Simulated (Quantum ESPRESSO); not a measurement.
Entries from a set of simulations; values are calculated unless marked as measured.

```xyz
16
Lattice="2.848 0.000 0.000 -2.848 2.848 0.000 0.000 0.000 30.098" Properties=species:S:1:pos:R:3 subject="Bands by layer and vacuum level of the (100) face of rock-salt LiF (16-atom slab)" method="DFT, PBEsol, plane waves, ultrasoft GBRV pseudopotentials, scalar-relativistic" program="Quantum ESPRESSO 7.5" settings_of_one_run="cutoff 544.2 eV, 12×12×1 k-mesh, fd occupations, smearing width 0.02 eV, gbrv-pbesol-1.5, 53 bands, photon energies (21.2, 60, 150, 1486.7, 5950) eV, gaussian fwhm 0.2 eV, lorentzian fwhm at zero 0.2 eV, lorentzian slope 0.08 eV per eV, sample temperature 300 K, light linear, analyser angle 54.7 deg from the beam (unpolarised) or the polarisation (linear), emission gaussian fwhm 0.2 eV, emission angle 45 deg from the normal, DOS method Gaussian" notes="The affinity uses the Kohn–Sham gap, which is too small, so the true affinity is lower and the true ionisation potential usually higher." ionisation_potential="7.68 eV" electron_affinity_kohn_sham="0.76 eV" states_held_at_the_top="0.00 eV at (0,½) (50 % on each face); -0.40 eV at (½,0) (50 % on each face); -0.42 eV at (0,½) (50 % on each face)"
F     1.424    1.424   22.070
Li    0.000    2.848   22.007
F     0.000    2.848   20.052
Li    1.424    1.424   20.067
F     1.424    1.424   18.063
Li    0.000    2.848   18.062
F     0.000    2.848   16.056
Li    1.424    1.424   16.056
F     1.424    1.424   14.042
Li    0.000    2.848   14.042
F     0.000    2.848   12.035
Li    1.424    1.424   12.036
F     1.424    1.424   10.046
Li    0.000    2.848   10.031
F     0.000    2.848    8.027
Li    1.424    1.424    8.091
```

Wall times in the study that this comes from, which may hold more runs than are used here (PBEsol, LiF, 16 atoms, cutoff 544.2 eV), on shared hosts:

| program | run | k-mesh | hardware | wall time |
| --- | --- | --- | --- | --- |
| Quantum ESPRESSO's pw.x | relaxation of atoms | 10×10×1 | 4 MPI ranks of Arm Neoverse V2 | 25 min |
| Quantum ESPRESSO's pw.x | SCF | 12×12×1 | 4 MPI ranks of Arm Neoverse V2 | 2.4 min |
| Quantum ESPRESSO's pp.x and average.x | post-processing | 12×12×1 | 1 thread of Arm Neoverse V2 | 1.5 s |
| Quantum ESPRESSO's projwfc.x | projections | 12×12×1 | 4 MPI ranks of Arm Neoverse V2 | 1.9 s |
| Quantum ESPRESSO's pw.x | bands at fixed density | – | 4 MPI ranks of Arm Neoverse V2 | 55 s |

Each time is that of one step. Some steps read the files of earlier runs, which need not all be listed here.

[Logs are printed without paths, hosts, clocks, repeated set-up lines and the standing remarks that a program may print on its own settings, such as how far it seeks lower states.]

[Hosts, paths, dates, database ids (printed as entryN), source tags and the programs' standing remarks are cut or masked in the printed files.]

[Maps of the electrostatic potential energy from the unnamed code leave out the sawtooth potential of an applied field or a dipole correction, so their vacuum need not be flat; work functions include it.]
